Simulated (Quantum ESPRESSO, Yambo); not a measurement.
# Quasiparticle gap of GaP (P6_3mc) in Yambo, part 2 of 3

Aim: the G0W0 gap of GaP (P6_3mc) on LDA, step by step.

Quantum ESPRESSO 7.5 and Yambo 5.3.0; LDA and many-body steps on it, plane waves. Known limits of the many-body steps: not at the basis limit; no spin-orbit coupling.

So far. Step 2 (Ground state): The gap is direct, at Γ. Step 3 (Bands along the symmetry lines): The gap is 1.194 eV, as in the run before at this level.

## (4) Empty states on the mesh, 6×6×4 mesh, 81 bands

Level of this step: DFT, LDA, plane waves, norm-conserving pseudopotentials (Quantum ESPRESSO).

The sums over transitions need many empty states on a uniform mesh; this step solves for them.

The input, pw.in:

```
&control
  calculation = 'nscf'
  prefix = 'x'
  outdir = 'o'
  pseudo_dir = 'pseudo'
/
&system
  ibrav = 0
  nat = 4
  ntyp = 2
  ecutwfc = 104.0
  nbnd = 81
  force_symmorphic = .true.
/
&electrons
  conv_thr = 1e-9
  electron_maxstep = 80
  diago_full_acc = .true.
  diago_thr_init = 5e-6
/
ATOMIC_SPECIES
  Ga 69.723 Ga.upf
  P 30.974 P.upf
CELL_PARAMETERS angstrom
  3.8417188846 -0.0000000000 0.0000000000
  -1.9208594423 3.3270261483 0.0000000000
  0.0000000000 0.0000000000 6.3329327300
ATOMIC_POSITIONS crystal
  Ga 0.6666666667 0.3333333333 0.5000544900
  Ga 0.3333333333 0.6666666667 0.0000544900
  P 0.6666666667 0.3333333333 0.8739455100
  P 0.3333333333 0.6666666667 0.3739455100
K_POINTS automatic
  6 6 4 0 0 0
```

Started as:

```sh
$ OMP_NUM_THREADS=1 mpirun -n 4 pw.x -nk 4 -in pw.in > pw.out
```

The log of the run:

```text
[banner, memory and clock lines left out]
Program PWSCF v.7.5 starts

     Atomic positions and unit cell read from directory:
     o/x.save/

     Message from routine setup:
     using ibrav=0 with symmetry is DISCOURAGED, use correct ibrav instead

     G-vector sticks info

     bravais-lattice index     =            0
     lattice parameter (alat)  =       7.2598  a.u.
     unit-cell volume          =     546.2397 (a.u.)^3
     number of atoms/cell      =            4
     number of atomic types    =            2
     number of electrons       =        52.00
     number of Kohn-Sham states=           81
     kinetic-energy cutoff     =     104.0000  Ry
     charge density cutoff     =     416.0000  Ry
     Exchange-correlation= SLA  PW   NOGX NOGC
                           (   1   4   0   0   0   0   0)

     celldm(1)=   7.259797  celldm(2)=   0.000000  celldm(3)=   0.000000
     celldm(4)=   0.000000  celldm(5)=   0.000000  celldm(6)=   0.000000

     crystal axes: (cart. coord. in units of alat)
               a(1) = (   1.000000  -0.000000   0.000000 )
               a(2) = (  -0.500000   0.866025   0.000000 )
               a(3) = (   0.000000   0.000000   1.648463 )

     reciprocal axes: (cart. coord. in units 2 pi/alat)
               b(1) = (  1.000000  0.577350 -0.000000 )
               b(2) = (  0.000000  1.154701 -0.000000 )
               b(3) = ( -0.000000 -0.000000  0.606626 )
     Pseudo is Norm-conserving + core correction, Zval = 21.0
     Generated using ONCVPSP code by D. R. Hamann
     Using radial grid of 1858 points,  6 beta functions with:
     Pseudo is Norm-conserving + core correction, Zval =  5.0
     Generated using ONCVPSP code by D. R. Hamann
     Using radial grid of 1298 points,  6 beta functions with:
     Ga               21.00    69.72300     Ga( 1.00)
     P                 5.00    30.97400     P ( 1.00)

      6 Sym. Ops. (no inversion) found

   Cartesian axes

     site n.     atom                  positions (alat units)
         1        Ga     tau(   1) = (   0.5000000   0.2886751   0.8243215  )
         2        Ga     tau(   2) = (  -0.0000000   0.5773503   0.0000898  )
         3        P      tau(   3) = (   0.5000000   0.2886751   1.4406671  )
         4        P      tau(   4) = (  -0.0000000   0.5773503   0.6164355  )

     number of k points=    24
                       cart. coord. in units 2pi/alat
        k(    1) = (   0.0000000   0.0000000   0.0000000), wk =   0.0138889
        k(    2) = (   0.0000000   0.0000000   0.1516564), wk =   0.0277778
        k(    3) = (   0.0000000   0.0000000  -0.3033128), wk =   0.0138889
[...]
[... 12 further rows ...]
        k(   23) = (   0.0000000  -0.3849002   0.1516564), wk =   0.0833333
        k(   24) = (  -0.1666667  -0.4811252   0.1516564), wk =   0.1666667

     Dense  grid:    78359 G-vectors     FFT dimensions: (  48,  48,  80)

     The potential is recalculated from file :
     o/x.save/charge-density

     Starting wfcs are   34 randomized atomic wfcs +   47 random wfcs

     Band Structure Calculation

     End of band structure calculation

          k = 0.0000 0.0000 0.0000 (  9837 PWs)   bands (ev):

  -134.6184-134.6184 -85.8335 -85.8334 -85.8319 -85.8319 -85.8319 -85.8319
    -6.7911  -6.7132  -6.7078  -6.7078  -6.6936  -6.6936  -6.6247  -6.6247
    -6.6046  -6.6046  -4.5734  -2.5046   1.2273   6.8043   6.8043   7.8717
     8.0594   8.0594   9.2533   9.6723  11.6072  11.6072  11.9827  13.4957
[...]
46.0350

          k = 0.0000 0.0000 0.1517 (  9789 PWs)   bands (ev):

  -134.6184-134.6184 -85.8334 -85.8333 -85.8319 -85.8319 -85.8318 -85.8318
[...]
46.2511

          k = 0.0000 0.0000-0.3033 (  9842 PWs)   bands (ev):

  -134.6184-134.6184 -85.8334 -85.8334 -85.8319 -85.8319 -85.8319 -85.8319
[...]
37.5031  37.5031  37.5031  37.5031  38.5002  38.5002  41.2337  41.2337
    43.7070  43.7070  44.3337  44.3337  44.3337  44.3337  45.6644  45.6644
    45.6644

          k = 0.0000 0.1925 0.0000 (  9795 PWs)   bands (ev):

     [... further k-points ...]

     highest occupied, lowest unoccupied level (ev):     8.0594    9.2533

     XML data file, pseudopotentials, collected wavefunctions
```

Wall time 32 s (4 MPI ranks of Arm Neoverse V1, shared host); peak memory 0.54 GiB.

Numbers from this step:

- gap: 1.194 eV
- k of the valence top: 0, 0, 0
- k of the conduction bottom: 0, 0, 0
- least direct gap: 1.194 eV
- k points computed: 24
- lowest point of the top converged band, above the valence top: 36.08 eV

On this mesh the gap is 1.194 eV.

## (5) Conversion and set-up

This step: Yambo 5.3.0; conversion and set-up on LDA, plane waves, norm-conserving pseudopotentials.

The states are converted to the many-body program's format and the q mesh is built.

Started as:

```sh
$ (cd o/x.save; p2y > p2y.log; mv SAVE ../..); yambo > setup.log
```

The log of the run:

```text
 Yambo, version 5.3.0

 [02] CORE Variables Setup
 =========================

  [02.01] Unit cells
  ==================

  Cell kind             :  HCP
  Atoms in the cell     :  Ga  P
  number of Ga atoms    :  2
  number of P  atoms    :  2

  List of atomic masses
  Mass of Ga    :  69.72300
  Mass of P     :  30.97400

  List of atomic coordinates    : [cc]
  Ga1       :  3.629898  2.095723  5.984406  order 1
  Ga2       : -0.36299E-09   4.1914      0.65211E-03  order 2
  P1       :   3.62990   2.09572  10.45895  order 3
  P2       : -0.36299E-09   4.1914       4.4752      order 4

  Alat factors          :   7.25980   6.28717  11.96751 [a.u.]
  Direct lattice volume :  546.2397 [a.u.]
  Direct lattice vectors:  A[ 1 ]  A[ 2 ]  A[ 3 ]
   A[ 1 ]:  1.000000 -0.000000  0.000000  [iru]
   7.259797 -0.000000  0.000000  [cc]
   A[ 2 ]: -0.500000  1.000000  0.000000  [iru]
  -3.629898  6.287168  0.000000  [cc]
   A[ 3 ]:  0.000000  0.000000  1.000000  [iru]
    0.00000   0.00000  11.96751  [cc]

  Recip. lattice volume :  0.454105 [a.u.]
  Recip. lattice vectors:  B[ 1 ]  B[ 2 ]  B[ 3 ]
   B[ 1 ]:  1.000000  0.500000  0.000000  [iku]
   0.865477  0.499683 -0.000000  [cc]
   B[ 2 ]:  0.000000  1.000000  0.000000  [iku]
   0.000000  0.999366 -0.000000  [cc]
   B[ 3 ]:  0.000000  0.000000  1.000000  [iku]
  -0.000000 -0.000000  0.525020  [cc]

  [02.02] Symmetries
  ==================

  Inversion symmetry    : yes
  Spatial inversion     : no
  Inversion index       :   7
  K-space Time-reversal : yes
  Magnetic symmetries   : no
  Time-reversal derived K-space symmetries:   7  12
  Group table correct   : yes
  Symmetries units      :  [cc]

   [S  1]:   1.0000       0.0000       0.0000      0.10636E-15   1.0000       0.0000       0.0000       0.0000       1.0000
   [S  2]: -0.500000  0.866025  0.000000 -0.866025 -0.500000  0.000000  0.000000  0.000000  1.000000
   [S  3]: -0.500000 -0.866025  0.000000  0.866025 -0.500000  0.000000  0.000000  0.000000  1.000000
   [S  4]:  -1.0000       0.0000       0.0000      0.31744E-15   1.0000       0.0000       0.0000       0.0000       1.0000
   [S  5]:  0.500000  0.866025  0.000000  0.866025 -0.500000  0.000000  0.000000  0.000000  1.000000
   [S  6]:  0.500000 -0.866025  0.000000 -0.866025 -0.500000  0.000000  0.000000  0.000000  1.000000
   [S* 7]:  -1.0000      -0.0000      -0.0000     -0.10636E-15  -1.0000      -0.0000      -0.0000      -0.0000      -1.0000
   [S* 8]:  0.500000 -0.866025 -0.000000  0.866025  0.500000 -0.000000 -0.000000 -0.000000 -1.000000
   [S* 9]:  0.500000  0.866025 -0.000000 -0.866025  0.500000 -0.000000 -0.000000 -0.000000 -1.000000
   [S*10]:   1.0000      -0.0000      -0.0000     -0.31744E-15  -1.0000      -0.0000      -0.0000      -0.0000      -1.0000
   [S*11]: -0.500000 -0.866025 -0.000000 -0.866025  0.500000 -0.000000 -0.000000 -0.000000 -1.000000
[...]
K [14]         [rlu]:  0.166667  0.166667  0.250000
         WF components:   9772
  [... 9 further k-points ...]
  K [24]         [rlu]: -0.166667 -0.333333  0.250000
         WF components:   9787

  [02.05] Energies & Occupations
  ==============================

  [X] === General ===
  [X] Electronic Temperature                        :  0.000000  0.000000 [eV K]
  [X] Bosonic    Temperature                        :  0.000000  0.000000 [eV K]
  [X] Finite Temperature mode                       : no
  [X] El. density                                   :  0.64242E+24 [cm-3]
  [X] Fermi Level                                   :  8.059425 [eV]

  [X] === Gaps and Widths ===
  [X] Conduction Band Min                           :  1.193854 [eV]
  [X] Valence Band Max                              :  0.000000 [eV]
  [X] Filled Bands                                  :  26
  [X] Empty Bands                                   :   27   81
  [X] Direct Gap                                    :  1.193854 [eV]
  [X] Direct Gap localized at k                     :  1
  [X] Indirect Gap                                  :  1.193854 [eV]
  [X] Indirect Gap between kpts                     :  1  1
  [X] Last valence band width                       :  2.909658 [eV]
  [X] 1st conduction band width                     :  1.947008 [eV]

  E @ K [ 1]:  [eV]
  -142.6778 -142.6778  -93.8929  -93.8928  -93.8914  -93.8914  -93.8913  -93.8913
[...]
occ @ K [ 1]
[...]
E @ K [ 2]:  [eV]
[...]
occ @ K [ 2]
[...]
E @ K [ 3]:  [eV]
[...]
occ @ K [ 3]
[...]
E @ K [ 8]:  [eV]
[...]
occ @ K [ 8]
[...]
E @ K [ 9]:  [eV]
[...]
occ @ K [ 9]
[...]
E @ K [10]:  [eV]
[...]
occ @ K [10]
[...]
E @ K [11]:  [eV]
[...]
occ @ K [11]
[...]
E @ K [12]:  [eV]
[...]
occ @ K [12]
[...]
E @ K [13]:  [eV]
[...]
occ @ K [13]
[...]
E @ K [14]:  [eV]
[...]
occ @ K [14]
[...]
[... 9 further k-points ...]
  E @ K [24]:  [eV]
[...]
occ @ K [24]
[...]
0.000000  0.000000  0.000000  0.000000  0.000000  0.000000  0.000000  0.000000
   0.000000  0.000000  0.000000  0.000000  0.000000  0.000000  0.000000  0.000000

 [03] Transferred momenta grid and indexing
 ==========================================

 IBZ Q-points                                      :  24
 BZ  Q-points                                      :  144

 K/Q-points units:
 rlu = crystal or reduced units; cc = cartesian coordinates; iku = interal k-units

 Q [ 1]         [rlu]:  0.000000  0.000000  0.000000
 Q [ 2]         [rlu]:  0.000000  0.000000  0.250000
 Q [ 3]         [rlu]:  0.000000  0.000000 -0.500000
[...]
Q [ 8]         [rlu]:  0.40939E-16  0.33333      0.25000
 Q [ 9]         [rlu]:  0.40939E-16  0.33333     -0.50000
 Q [10]         [rlu]: -0.61408E-16 -0.50000       0.0000
     [... 12 further rows ...]
 Q [23]         [rlu]: -0.40939E-16 -0.33333      0.25000
 Q [24]         [rlu]: -0.166667 -0.333333  0.250000

  [03.01] X indexes
  =================

   [03.01.01] Sigma indexes
   ========================

 [06] Game Over & Game summary
```

(Continued in part 3 of 3.)

[Paths, hosts, dates, memory and timing lines, banners, echoed tables and standing remarks are left out of the program output.]

[Logs are printed without paths, hosts, clocks, repeated set-up lines and the standing remarks that a program may print on its own settings, such as how far it seeks lower states.]

[Runs of the session that timed out or met a known fault of the program may be left out.]

[Hosts, paths, dates, database ids (printed as entryN), source tags and the programs' standing remarks are cut or masked in the printed files.]
